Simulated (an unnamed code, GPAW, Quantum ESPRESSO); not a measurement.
# The (001) face of ZrSnTe (12-atom slab): surface electronic structure, part 2 of 10

How far below the vacuum do the levels of the (001) face of ZrSnTe (12-atom slab) lie, and where along the normal do they sit?

What experiments report for this system:
- Band energy, binding energy of the turning point of the alpha2 band along Gamma-X, below Fermi level: 80 meV (ARPES; flux-grown single crystal cleaved in situ, Zr and Te terminated (001) surface; surface-derived band, mainly from the top unit cell; compare with a slab calculation, not bulk). “Emergence of topological bands on the surface of ZrSnTe crystal”, 2016, arxiv:1601.07294.

unnamed code, Quantum ESPRESSO 7.5 and GPAW 26.7.0; DFT, LDA, plane-wave PAW, default files, scalar-relativistic (the session's first sound run).

So far. Step 2 (The crystal that the slab is cut from): At this lattice the functional leaves a pressure of -5.2 GPa, which narrows the bands against the functional's own equilibrium. At the Fermi level the DOS is 0.41 states/eV a cell, and on the broadened curves Zr 4d holds 70 % of the total there.

### Step 3. Relaxation

System of this step: ZrSnTe. The cell holds 12 atoms: 4 Te, 4 Zr and 4 Sn. Cell: a = 4.097 Å, b = 4.097 Å, c = 31.473 Å, α = 90.0°, β = 90.0°, γ = 90.0°. It derives from ZrSnTe. How the cell was made: stoichiometric; both faces alike. Regions: L1, 1 atom (1 Te); L2, 1 atom (1 Zr); L3, 2 atoms (2 Sn); mid, 2 atoms (2 Te); rest, 6 atoms (3 Zr, 2 Sn and 1 Te). Vacuum lies along c.

Levels and vacuum steps follow bond lengths, so the atoms are relaxed first. 4 atoms are held to stand for the bulk.

Input file input.yaml:

```yaml
crystal:
  lattice:
    - [4.09707926, 0.0, 0.0]
    - [0.0, 4.09707926, 0.0]
    - [0.0, 0.0, 31.47337887]
  atoms:
    - { symbol: Te, position: [1.0, 0.5, 0.745816932] }
    - { symbol: Zr, position: [0.5, 1.0, 0.713150313] }
    - { symbol: Sn, position: [0.5, 0.5, 0.639575681] }
    - { symbol: Sn, position: [1.0, 1.0, 0.639575681] }
    - { symbol: Zr, position: [1.0, 0.5, 0.566001049] }
    - { symbol: Te, position: [0.5, 1.0, 0.53333443] }
    - { symbol: Te, position: [1.0, 0.5, 0.46666557] }
    - { symbol: Zr, position: [0.5, 1.0, 0.433998951] }
    - { symbol: Sn, position: [0.5, 0.5, 0.360424319] }
    - { symbol: Sn, position: [1.0, 1.0, 0.360424319] }
    - { symbol: Zr, position: [1.0, 0.5, 0.286849687] }
    - { symbol: Te, position: [0.5, 1.0, 0.254183068] }
kpoints:
  mp_grid: { grid: [8, 8, 1] }
scf:
  occupations: { method: fermi_dirac, width: 0.05 }
  n_extra_bands: 11
hamiltonian:
  xc: lda
  pseudopotentials: { kind: paw }
output:
  forces: true
  write_potential: true
  volumetric_format: []
relax:
  f_tol: 0.03
  max_steps: 45
  constraints: [{ sites: [4, 5, 6, 7] }]
```

Launch:

```console
> dft run input.yaml --threads 4 --pin off --max-ram 14336MiB --backend cpu --events-out ev --progress --plain --runs-dir out
```

Numbers of over 12 decimals in the logs are rounded to 6 here.

The log of the run:

```text
[...]
Crystal: 12 atoms, lattice volume = 528.314 Å³
Basis set: ecut = 420 eV, 10321 PW (Γ)
Bands: 95, of which v1, the nominal top of the filled ones, is band 84 counted from 1 (83 counted from 0)
Symmetry: 16 space group operations
[...]
k-points: 15 of 64
[...]
SCF iter   1: F=—  HF=-67144.600100 eV  |F-HF|=—  |Δ(HF+E_count)|=         —  Δρ=5.37e-3  dr2=1.37e-1  ethr=1.77e-3  ⟨swp⟩=7.8  Hψ=5671  notcnv=0
[...]
SCF iter   6: F=-67144.573207 eV  HF=-67144.573206 eV  |F-HF|=7.18e-7  |Δ(HF+E_count)|=   3.34e-7  Δρ=1.03e-5  dr2=5.85e-7  ethr=6.26e-9  ⟨swp⟩=11.0  Hψ=12932  notcnv=0
SCF 1 converged in 6 iterations: F = -67144.573207 eV  dr2 = 5.85e-7
[...]
relax step   1: F+E_penalty+E_count = -67144.57320707 eV  Δ(F+E_penalty+E_count) = +0.000e0 eV  max|allowed force component| = 7.109e-1 eV/Å  Δτ_max = 0.0000 Å  (6 SCF iters, dr2 threshold 2.25e-5 eV, accepted)
[...]
iter 1 solved again at ethr=6.92e-5 eV; its pass at ethr=3.10e-3 eV (dr2=1.16e-1 eV) is discarded
[...]
SCF iter   6: F=-67144.605612 eV  HF=-67144.605611 eV  |F-HF|=6.95e-7  |Δ(HF+E_count)|=   3.79e-6  Δρ=1.33e-5  dr2=9.22e-7  ethr=1.88e-8  ⟨swp⟩=13.1  Hψ=14157  notcnv=0
SCF 2 converged in 6 iterations: F = -67144.605612 eV  dr2 = 9.22e-7
relax step   2: F+E_penalty+E_count = -67144.60561210 eV  Δ(F+E_penalty+E_count) = -3.241e-2 eV  max|allowed force component| = 8.010e-1 eV/Å  Δτ_max = 0.1946 Å  (6 SCF iters, dr2 threshold 3.16e-5 eV, accepted)
SCF iter   1: F=—  HF=-67144.668778 eV  |F-HF|=—  |Δ(HF+E_count)|=         —  Δρ=1.50e-3  dr2=7.33e-2  ethr=6.35e-5  ⟨swp⟩=4.5  Hψ=3171  notcnv=0  defer=13
[...]
SCF iter   5: F=-67144.664149 eV  HF=-67144.664150 eV  |F-HF|=1.31e-6  |Δ(HF+E_count)|=   3.32e-6  Δρ=1.74e-5  dr2=3.12e-6  ethr=2.39e-8  ⟨swp⟩=13.3  Hψ=14349  notcnv=0
SCF 3 converged in 5 iterations: F = -67144.664149 eV  dr2 = 3.12e-6
relax step   3: F+E_penalty+E_count = -67144.66414898 eV  Δ(F+E_penalty+E_count) = -5.854e-2 eV  max|allowed force component| = 1.364e-2 eV/Å  Δτ_max = 0.0549 Å  (5 SCF iters, dr2 threshold 4.01e-5 eV, accepted)
[...]
SCF iter   3: F=-67144.664151 eV  HF=-67144.664151 eV  |F-HF|=6.45e-8  |Δ(HF+E_count)|=   1.21e-6  Δρ=2.88e-6  dr2=5.83e-8  ethr=5.95e-11  ⟨swp⟩=9.8  Hψ=11614  notcnv=0
SCF 4 converged in 3 iterations: F = -67144.664151 eV  dr2 = 5.83e-8
relax step   4: F+E_penalty+E_count = -67144.66415098 eV  Δ(F+E_penalty+E_count) = -2.001e-6 eV  max|allowed force component| = 1.374e-2 eV/Å  Δτ_max = 0.0000 Å  (3 SCF iters, accepted)
NSCF: frozen V_eff on 15 k-points
the band table was solved once a step of the walk had ended and its energy, with any forces and stress, was formed, with the checks that follow a solve (6244 applications of the Hamiltonian). They found nothing against the state; the energy, forces and stress were not computed again (output.eigenvalues in the input reference)
WARN: The output density's exchange-correlation potential varies sharply where the density is thin. Do not read a vacuum level from v_tot or v_xc, or from such a field of the output density. On a cell that repeats whose density bears no net charge and no dipole along the vacuum's axis use v_es (v_loc + v_h of the components); under efield.dipole_correction with no amplitude use v_es + v_field, which holds any externa [...]
SCF converged after 3 iterations
Free energy (F): -67144.664151 eV
[...]
Internal energy: -67144.635555 eV  (E = F + TS)
E sigma→0 (E₀):  -67144.649853 eV
Entropy (-TS):   -0.028596 eV (-2.383 meV/atom)
Fermi energy:    5.107518 eV
[...]
--- Forces (eV/Å), atoms counted from 1 ---
  atom   1  Te     0.00000000     0.00000000     0.00191889
  atom   2  Zr     0.00000000     0.00000000    -0.00718682
  atom   3  Sn     0.00000000     0.00000000    -0.01373599
  atom   4  Sn     0.00000000     0.00000000    -0.01373599
  atom   5  Zr     0.00000000     0.00000000    -0.42065841
  atom   6  Te     0.00000000     0.00000000    -0.10719802
  atom   7  Te     0.00000000     0.00000000     0.10719802
  atom   8  Zr     0.00000000     0.00000000     0.42065841
  atom   9  Sn     0.00000000     0.00000000     0.01373599
  atom  10  Sn     0.00000000     0.00000000     0.01373599
  atom  11  Zr     0.00000000     0.00000000     0.00718682
  atom  12  Te     0.00000000     0.00000000    -0.00191889
  max |Σ_I F_I| component: 5.20e-18 eV/Å
--- Band table (eV; the first three rows and the last of 15) ---
  k-point 0: bands = [... 80 lower, 3.4524, 4.0347, 4.0347, 4.3374, 5.4270, 5.4976, 5.7033, 5.7414, ... 7 higher]
  k-point 1: bands = [... 80 lower, 3.6807, 3.7980, 4.1097, 4.4557, 5.4917, 5.6053, 5.6172, 5.7948, ... 7 higher]
  k-point 2: bands = [... 80 lower, 4.0227, 4.2312, 4.4416, 4.6205, 5.4486, 5.4957, 5.5639, 5.5643, ... 7 higher]
  k-point 14: bands = [... 80 lower, 3.1599, 3.1599, 3.2129, 3.2129, 6.2658, 6.2658, 6.8256, 6.8256, ... 7 higher]
--- Relaxed structure (4 steps of the walk, 4 accepted, 0 SCFs on fresh bases) ---
  F+E_penalty+E_count = -67144.66415098 eV   max|allowed force component| = 1.374e-2 eV/Å
  atoms:
    - { symbol: Te, position: [1.0, 0.5, 0.742364] }
    - { symbol: Zr, position: [0.5, 1.0, 0.708713] }
    - { symbol: Sn, position: [0.5, 0.5, 0.637697] }
    - { symbol: Sn, position: [1.0, 1.0, 0.637697] }
    - { symbol: Zr, position: [1.0, 0.5, 0.566001049] }
    - { symbol: Te, position: [0.5, 1.0, 0.53333443] }
    - { symbol: Te, position: [1.0, 0.5, 0.46666557] }
    - { symbol: Zr, position: [0.5, 1.0, 0.433998951] }
    - { symbol: Sn, position: [0.5, 0.5, 0.362303] }
    - { symbol: Sn, position: [1.0, 1.0, 0.362303] }
    - { symbol: Zr, position: [1.0, 0.5, 0.291287] }
    - { symbol: Te, position: [0.5, 1.0, 0.257636] }
```

Wall time 44 s (4 threads of Intel Xeon Platinum 8375C at 2.90GHz (Ice Lake), shared host); peak memory 1.8 GiB.

Step by step:

| step | energy less that of the first step (eV) | largest force component (eV/Å) |
| --- | --- | --- |
| 1 | 0.0000 | 0.7109 |
| 2 | -0.0324 | 0.8010 |
| 3 | -0.0909 | 0.0136 |
| 4 | -0.0909 | 0.0137 |

Forces are held to the 16 operations that the run works with; a distortion that breaks them can't arise in this run.

The atoms that moved most (Å):

| atom | dx | dy | dz | length |
| --- | --- | --- | --- | --- |
| Zr2 | 0.000 | 0.000 | -0.140 | 0.140 |
| Zr11 | 0.000 | 0.000 | 0.140 | 0.140 |
| Te12 | 0.000 | 0.000 | 0.109 | 0.109 |
| Te1 | 0.000 | 0.000 | -0.109 | 0.109 |
| Sn9 | 0.000 | 0.000 | 0.059 | 0.059 |
| Sn10 | 0.000 | 0.000 | 0.059 | 0.059 |
| Sn3 | 0.000 | 0.000 | -0.059 | 0.059 |
| Sn4 | 0.000 | 0.000 | -0.059 | 0.059 |

Numbers from this step:

```yaml
free_energy: -67144.6642 eV
energy_at_zero_smearing: -67144.6499 eV
smearing_term_ts: 0.02860 eV
fermi_energy: 5.108 eV
work_function_upper_face: 4.79 eV
work_function_lower_face: 4.79 eV
```

The relaxation ends 7.6 meV an atom lower, with a largest force component of 0.014 eV/Å on the free atoms.

### Step 4. Bands by layer

The main run: bands along the zone's path, each state's share in the top and middle regions, the DOS and the planar potential.

Input file input.yaml:

```yaml
crystal:
  lattice:
    - [4.09707926, 0.0, 0.0]
    - [0.0, 4.09707926, 0.0]
    - [0.0, 0.0, 31.47337887]
  atoms:
    - { symbol: Te, position: [1.0, 0.5, 0.742364237] }
    - { symbol: Zr, position: [0.5, 1.0, 0.7087126672] }
    - { symbol: Sn, position: [0.5, 0.5, 0.637697396] }
    - { symbol: Sn, position: [1.0, 1.0, 0.637697396] }
    - { symbol: Zr, position: [1.0, 0.5, 0.566001049] }
    - { symbol: Te, position: [0.5, 1.0, 0.53333443] }
    - { symbol: Te, position: [1.0, 0.5, 0.46666557] }
    - { symbol: Zr, position: [0.5, 1.0, 0.433998951] }
    - { symbol: Sn, position: [0.5, 0.5, 0.362302604] }
    - { symbol: Sn, position: [1.0, 1.0, 0.362302604] }
    - { symbol: Zr, position: [1.0, 0.5, 0.2912873328] }
    - { symbol: Te, position: [0.5, 1.0, 0.257635763] }
kpoints:
  mp_grid: { grid: [10, 10, 1] }
scf:
  occupations: { method: fermi_dirac, width: 0.05 }
  n_extra_bands: 17
hamiltonian:
  xc: lda
  pseudopotentials: { kind: paw }
output:
  forces: true
  write_potential: true
  volumetric_format: []
  dos:
    projected: true
    de: 0.05
    e_range: [-30, 12]
    method: { smearing: { sigma: 0.15, scheme: gaussian } }
  eigenstates:
    kpoints:
      - [0.5, 0.5, 0.0]
      - [0.46428571, 0.46428571, 0.0]
      - [0.42857143, 0.42857143, 0.0]
      - [0.39285714, 0.39285714, 0.0]
      - [0.35714286, 0.35714286, 0.0]
      - [0.32142857, 0.32142857, 0.0]
      # [... 26 more points ...]
      - [0.5, 0.4, 0.0]
      - [0.5, 0.45, 0.0]
    e_range: [-8.0, 4.0]
    unfold:
      supercell_matrix: [[1, 0, 0], [0, 1, 0], [0, 0, 1]]
      layers:
        axis: 3
        edges: [0.130545, 0.326795, 0.43084, 0.56916, 0.673204, 0.869454]
```

The log of the run:

```text
[...]
Crystal: 12 atoms, lattice volume = 528.314 Å³
Basis set: ecut = 420 eV, 10321 PW (Γ)
Bands: 101, of which v1, the nominal top of the filled ones, is band 84 counted from 1 (83 counted from 0)
Symmetry: 16 space group operations
[...]
k-points: 21 of 100
[...]
SCF iter   1: F=—  HF=-67144.685466 eV  |F-HF|=—  |Δ(HF+E_count)|=         —  Δρ=5.43e-3  dr2=1.24e-1  ethr=1.77e-3  ⟨swp⟩=8.3  Hψ=8973  notcnv=0  defer=5
[...]
SCF iter   8: F=-67144.659222 eV  HF=-67144.659222 eV  |F-HF|=6.11e-10  |Δ(HF+E_count)|=   9.15e-8  Δρ=9.92e-7  dr2=6.87e-9  ethr=5.95e-11  ⟨swp⟩=10.6  Hψ=14139  notcnv=0
SCF 1 converged in 8 iterations: F = -67144.659222 eV  dr2 = 6.87e-9
[...]
SCF converged after 8 iterations
Free energy (F): -67144.659222 eV
[...]
Internal energy: -67144.627190 eV  (E = F + TS)
E sigma→0 (E₀):  -67144.643206 eV
Entropy (-TS):   -0.032032 eV (-2.669 meV/atom)
Fermi energy:    5.094352 eV
[...]
--- Forces (eV/Å), atoms counted from 1 ---
  atom   1  Te     0.00000000     0.00000000     0.01416575
  atom   2  Zr     0.00000000     0.00000000    -0.01010609
  atom   3  Sn     0.00000000     0.00000000    -0.01674916
  atom   4  Sn     0.00000000     0.00000000    -0.01674916
  atom   5  Zr     0.00000000     0.00000000    -0.42591014
  atom   6  Te     0.00000000     0.00000000    -0.10499575
  atom   7  Te     0.00000000     0.00000000     0.10499575
  atom   8  Zr     0.00000000     0.00000000     0.42591014
  atom   9  Sn     0.00000000     0.00000000     0.01674916
  atom  10  Sn     0.00000000     0.00000000     0.01674916
  atom  11  Zr     0.00000000     0.00000000     0.01010609
  atom  12  Te     0.00000000     0.00000000    -0.01416575
  max |Σ_I F_I| component: 3.64e-17 eV/Å
--- Band table (eV; the first three rows and the last of 21) ---
  k-point 0: bands = [... 80 lower, 3.4503, 4.0358, 4.0358, 4.3395, 5.4329, 5.4973, 5.7031, 5.7433, ... 13 higher]
  k-point 1: bands = [... 80 lower, 3.7267, 3.7895, 4.0566, 4.4316, 5.4775, 5.6531, 5.6587, 5.8187, ... 13 higher]
  k-point 2: bands = [... 80 lower, 3.9368, 3.9600, 4.3927, 4.4739, 5.4948, 5.5463, 5.5476, 5.6167, ... 13 higher]
  k-point 20: bands = [... 80 lower, 3.1598, 3.1598, 3.2152, 3.2152, 6.2675, 6.2675, 6.8304, 6.8304, ... 13 higher]
```

Elapsed: 44 s, on 4 threads; peak memory 2.2 GiB.

Numbers from this step:

```
free energy                                    : -67144.6592 eV
energy at zero smearing                        : -67144.6432 eV
smearing term TS                               : 0.03203 eV
Fermi energy                                   : 5.094 eV
share of occupied states in no projected shell : 0.0042 of the occupied states in the window
DOS at the Fermi level                         : 3.681 states/eV/cell
work function, upper face                      : 4.803 eV
work function, lower face                      : 4.803 eV
```

A(k,E), total over k along the path and E. Zero: Fermi level.

Values in eV⁻¹, 12 rows by 16 columns, each cell a mean:
```
6.9 6.5 7.2 7.9 3.3 2.6 2.8 2.6 3.2 5.4 6.6 6.0 4.6 4.2 5.7 6.8
9.3 8.9 7.4 6.2 8.8 6.9 4.5 5.7 8.0 5.7 5.9 7.5 9.1 9.0 8.9 9.3
0.4 0.8 2.2 4.2 4.5 6.9 9.2 8.6 5.7 5.3 2.7 2.3 2.7 2.2 1.0 0.4
0.1 0.1 0.2 1.7 3.0 1.3 0.9 1.1 1.9 2.9 5.2 6.5 1.1 0.2 0.1 0.1
0.4 1.6 3.6 4.9 4.1 5.1 4.3 4.8 4.6 5.8 5.7 4.4 5.6 3.0 1.6 0.4
6.3 5.0 3.7 2.2 4.2 7.9 8.2 9.2 8.0 5.5 3.2 2.8 4.6 5.1 5.2 6.3
4.2 4.2 5.5 6.1 5.6 3.7 5.9 3.8 3.8 3.7 5.3 6.1 6.2 5.5 4.3 4.4
4.9 6.5 4.7 4.0 3.9 3.7 3.3 3.1 2.5 2.6 0.9 0.3 1.1 5.4 6.1 4.7
3.2 3.2 3.9 3.8 3.2 3.2 1.8 3.0 2.4 2.0 3.0 2.3 2.2 1.6 3.1 3.2
3.5 2.2 1.2 1.2 1.5 0.3 0.5 0.4 1.6 1.3 1.4 2.1 2.0 1.9 2.1 3.4
0.3 0.7 1.9 1.4 0.1 0.0 0.0 0.0 0.6 1.3 0.1 0.1 0.1 0.1 0.1 0.3
4.0 2.3 0.2 0.1 0.0 0.0 0.0 0.0 0.0 0.9 0.8 0.0 0.0 0.2 3.5 4.1
```
Columns: k along the path (Å⁻¹) from 0 to 2.62; rows upwards: E (eV) from -7.7 to 2.76.

A(k,E), top over k along the path and E. Zero: Fermi level.

Values in eV⁻¹, 12 rows by 16 columns, each cell a mean:
```
1.6 1.7 1.9 1.7 0.6 0.6 0.7 0.6 0.6 1.1 1.2 1.3 1.0 1.1 1.5 1.6
2.3 2.1 1.6 1.2 2.1 1.9 1.3 1.6 2.2 1.5 1.4 1.5 1.7 1.9 2.1 2.3
0.1 0.3 0.7 1.2 1.1 1.3 1.7 1.6 1.1 0.9 0.3 0.2 0.8 0.8 0.3 0.1
0.0 0.0 0.0 0.4 0.5 0.2 0.1 0.2 0.2 0.5 1.3 1.7 0.3 0.1 0.0 0.0
0.1 0.5 0.8 0.9 0.8 1.0 0.8 0.8 0.9 1.1 1.0 0.7 1.0 0.8 0.5 0.1
1.5 1.1 0.6 0.3 0.9 2.2 2.5 2.5 1.8 1.4 1.0 0.9 0.9 0.9 1.2 1.5
0.2 0.4 1.0 1.8 1.8 0.5 0.6 0.5 0.9 0.7 0.9 1.1 1.1 0.9 0.4 0.2
2.2 2.1 1.6 0.9 0.5 0.5 0.5 0.5 0.6 0.6 0.1 0.1 0.2 1.1 1.9 2.1
0.2 0.2 0.3 0.2 0.2 0.3 0.3 0.3 0.2 0.4 0.9 0.9 0.8 0.6 0.3 0.2
0.1 0.0 0.0 0.1 0.1 0.0 0.0 0.0 0.1 0.1 0.1 0.1 0.1 0.0 0.0 0.1
0.0 0.0 0.1 0.1 0.0 0.0 0.0 0.0 0.0 0.1 0.0 0.0 0.0 0.0 0.0 0.0
0.2 0.1 0.0 0.0 0.0 0.0 0.0 0.0 0.0 0.1 0.0 0.0 0.0 0.0 0.2 0.2
```
Columns: k along the path (Å⁻¹) from 0 to 2.62; rows upwards: E (eV) from -7.7 to 2.76.

A(k,E), middle over k along the path and E. Zero: Fermi level.

Ten even steps from '0' (0.0 eV⁻¹) to '9' (4.0 eV⁻¹), each cell a mean:
```
34422335321112121111322222310112243
65554554431110101134345666555345566
89999666653000002344333577777999998
11112332456964444521123101454211111
00000013213368787655433333000000000
00000000131122322112232000000000000
00000000102000000001211121000000000
00000001123444433333221112211000000
00001122322235466321122222321110000
21111200222253233442100000021212112
00112133335632013435532221112321110
35675765322012221112245644331235673
98522111221268765454444567889856579
00231112214622122333111000002341000
00013321441000000000320000000012000
00112277643211011211123100000000200
66555532001212222233001345666667356
34332000000000000000233321100011343
00000000000000000000000000000000000
00000000000000000000000000000000000
00000000000000000000000000000000000
00000000000000000000000000000000000
```
Columns: k along the path (Å⁻¹) from 0 to 2.62; rows upwards: E (eV) from -7.7 to 2.76.

Peaks of A(k,E) at the labelled points: for each region the eleven nearest the zero at most, each over 6 % of that point's highest, and the highest may be left out; weight and spread sum the levels within three half widths or 0.3 eV, so near peaks share levels. Peaks of the spectral function, the first 40 of 93 rows:

| point | weight on | E (eV) | A (1/eV) | weight near the peak | rms spread of levels (eV) |
| --- | --- | --- | --- | --- | --- |
| M | total | -5.02 | 13.69 | 4 | 0.104 |
| M | total | -3.72 | 25.39 | 4 | 0.001 |
| M | total | -3.12 | 13.97 | 4 | 0.087 |
| M | total | -2.96 | 13.55 | 4 | 0.087 |
| M | total | -1.94 | 27.64 | 6 | 0.036 |
| M | total | 1.18 | 12.9 | 2 | 0 |
| M | total | 1.78 | 29.48 | 8 | 0.079 |
| M | total | 1.94 | 16.68 | 10 | 0.171 |
| M | total | 2.2 | 13.73 | 4 | 0.131 |
| M | total | 2.7 | 15.1 | 4 | 0.058 |
| M | top | -7.12 | 1.3 | 0.203 | 0 |
| M | top | -5.02 | 0.774 | 0.193 | 0.102 |
| M | top | -3.72 | 12.46 | 1.98 | 0.001 |
| M | top | -1.94 | 7.715 | 1.476 | 0.029 |
| M | top | 1.18 | 4.329 | 0.68 | 0 |
| M | top | 1.82 | 7.143 | 1.944 | 0.07 |
| M | top | 1.94 | 6.534 | 2.177 | 0.123 |
| M | top | 2.2 | 1.83 | 1.117 | 0.106 |
| M | top | 2.7 | 3.056 | 0.838 | 0.058 |
| M | middle | -5.32 | 12 | 2.125 | 0.034 |
| M | middle | -3.12 | 9.03 | 2.943 | 0.086 |
| M | middle | -2.96 | 10.82 | 2.943 | 0.086 |
| M | middle | -1.88 | 2.371 | 0.53 | 0.041 |
| M | middle | 1.18 | 1.565 | 0.229 | 0 |
| M | middle | 1.76 | 12.79 | 2.373 | 0.045 |
| M | middle | 2.2 | 6.212 | 1.073 | 0.082 |
| M | middle | 2.7 | 3.862 | 0.957 | 0.058 |
| Γ | total | -1.8 | 11.62 | 7 | 0.095 |
| Γ | total | -1.64 | 28.38 | 7 | 0.095 |
| Γ | total | -1.06 | 13.28 | 2 | 0 |
| Γ | total | -0.76 | 6.901 | 3 | 0.143 |
| Γ | total | 0.38 | 10.09 | 4 | 0.132 |
| Γ | total | 0.64 | 14.57 | 6 | 0.134 |
| Γ | total | 0.78 | 17.09 | 7 | 0.142 |
| Γ | total | 1 | 15.39 | 7 | 0.159 |
| Γ | total | 1.14 | 14.75 | 4 | 0.072 |
| Γ | total | 1.74 | 7.446 | 2 | 0.069 |
| Γ | total | 1.88 | 7.314 | 2 | 0.069 |
| Γ | top | -2.64 | 2.286 | 0.581 | 0.05 |
| Γ | top | -2.56 | 2.187 | 0.581 | 0.05 |

The DOS has structure finer than the step of the table below, so its rows give means over 1 eV, whole bins alone (the curve runs from -29.7 to 2.48 eV). Peaks (eV: height): total -27.7: 76.6, -21.2: 89.0, -2.4: 14.7, 1.8: 21.9; Zr 4d -1.3: 5.05, 1.8: 15.0; Te 5p -5.2: 3.48, -3.6: 5.18, -2.9: 6.06, -2.4: 7.04; Sn 5p -4.6: 1.77, -3.0: 2.14, -2.4: 3.01, -1.3: 2.88; Te 5s -11.3: 6.82.

* holds the states left over by the projection beside any projected weight of its own. The DOS by E, zero at the Fermi level; means over each step; 7 of 10 lines; values in states/eV/cell:

| E (eV) | total | Zr 4d | Te 5p | Sn 5p | Te 5s | Sn 5s | Zr 5s |
| --- | --- | --- | --- | --- | --- | --- | --- |
| -29 | 0 | 0 | 0 | 0 | 0 | 0 | 0 |
| -28 | 21.9 | 0.00587 | 0.0967 | 0.141 | 0.0157 | 0.0209 | 0.00828 |
| -27 | 2.06 | 4.4e-4 | 0.00854 | 0.0141 | 0.00116 | 0.00198 | 6.9e-4 |
| -26 | 0 | 0 | 0 | 0 | 0 | 0 | 0 |
| -25 | 0 | 0 | 0 | 0 | 0 | 0 | 0 |
| -24 | 0 | 0 | 0 | 0 | 0 | 0 | 0 |
| -23 | 0 | 0 | 0 | 0 | 0 | 0 | 0 |
| -22 | 3.92 | 0.00299 | 7.1e-5 | 0.00775 | 1.4e-5 | 0.00580 | 6.2e-4 |
| -21 | 36.1 | 0.0354 | 0.00180 | 0.0441 | 2.6e-4 | 0.0149 | 0.00957 |
| -20 | 1.3e-4 | 0 | 0 | 0 | 0 | 0 | 0 |
| -19 | 0 | 0 | 0 | 0 | 0 | 0 | 0 |
| -18 | 0 | 0 | 0 | 0 | 0 | 0 | 0 |
| -17 | 0 | 0 | 0 | 0 | 0 | 0 | 0 |
| -16 | 0 | 0 | 0 | 0 | 0 | 0 | 0 |
| -15 | 0 | 0 | 0 | 0 | 0 | 0 | 0 |
| -14 | 0 | 0 | 0 | 0 | 0 | 0 | 0 |
| -13 | 0.447 | 0.00397 | 0.0110 | 0.00666 | 0.303 | 0.00541 | 0.114 |
| -12 | 2.48 | 0.117 | 0.0590 | 0.0536 | 1.88 | 0.0716 | 0.281 |
| -11 | 5.12 | 0.316 | 0.0493 | 0.143 | 4.20 | 0.110 | 0.263 |
| -10 | 1.68 | 0.100 | 0.0238 | 0.230 | 0.252 | 0.982 | 0.0680 |
| -9 | 1.65 | 0.127 | 0.0242 | 0.434 | 0.0542 | 0.898 | 0.0946 |
| -8 | 1.56 | 0.147 | 0.0285 | 0.432 | 0.0118 | 0.858 | 0.0631 |
| -7 | 1.67 | 0.202 | 0.0358 | 0.358 | 0.00294 | 1.01 | 0.0280 |
| -6 | 0.965 | 0.138 | 0.157 | 0.224 | 0.00219 | 0.400 | 0.0323 |
| -5 | 5.23 | 0.730 | 2.58 | 1.07 | 0.0999 | 0.291 | 0.407 |
| -4 | 6.64 | 1.11 | 3.27 | 1.32 | 0.123 | 0.273 | 0.436 |
| -3 | 9.84 | 2.35 | 5.22 | 1.69 | 0.0583 | 0.186 | 0.151 |
| -2 | 9.57 | 3.19 | 3.57 | 2.35 | 0.0572 | 0.150 | 0.0825 |
| -1 | 7.82 | 3.41 | 2.04 | 1.97 | 0.0426 | 0.140 | 0.0745 |
| 0 | 3.80 | 2.55 | 0.417 | 0.518 | 0.0370 | 0.0957 | 0.0604 |
| 1 | 10.3 | 7.76 | 0.859 | 0.555 | 0.197 | 0.294 | 0.266 |

(Continued in part 3 of 10.)

[Logs are printed without paths, hosts, clocks, repeated set-up lines and the standing remarks that a program may print on its own settings, such as how far it seeks lower states.]

[Hosts, paths, dates, database ids (printed as entryN), source tags and the programs' standing remarks are cut or masked in the printed files.]

[Maps of the electrostatic potential energy from the unnamed code leave out the sawtooth potential of an applied field or a dipole correction, so their vacuum need not be flat; work functions include it.]
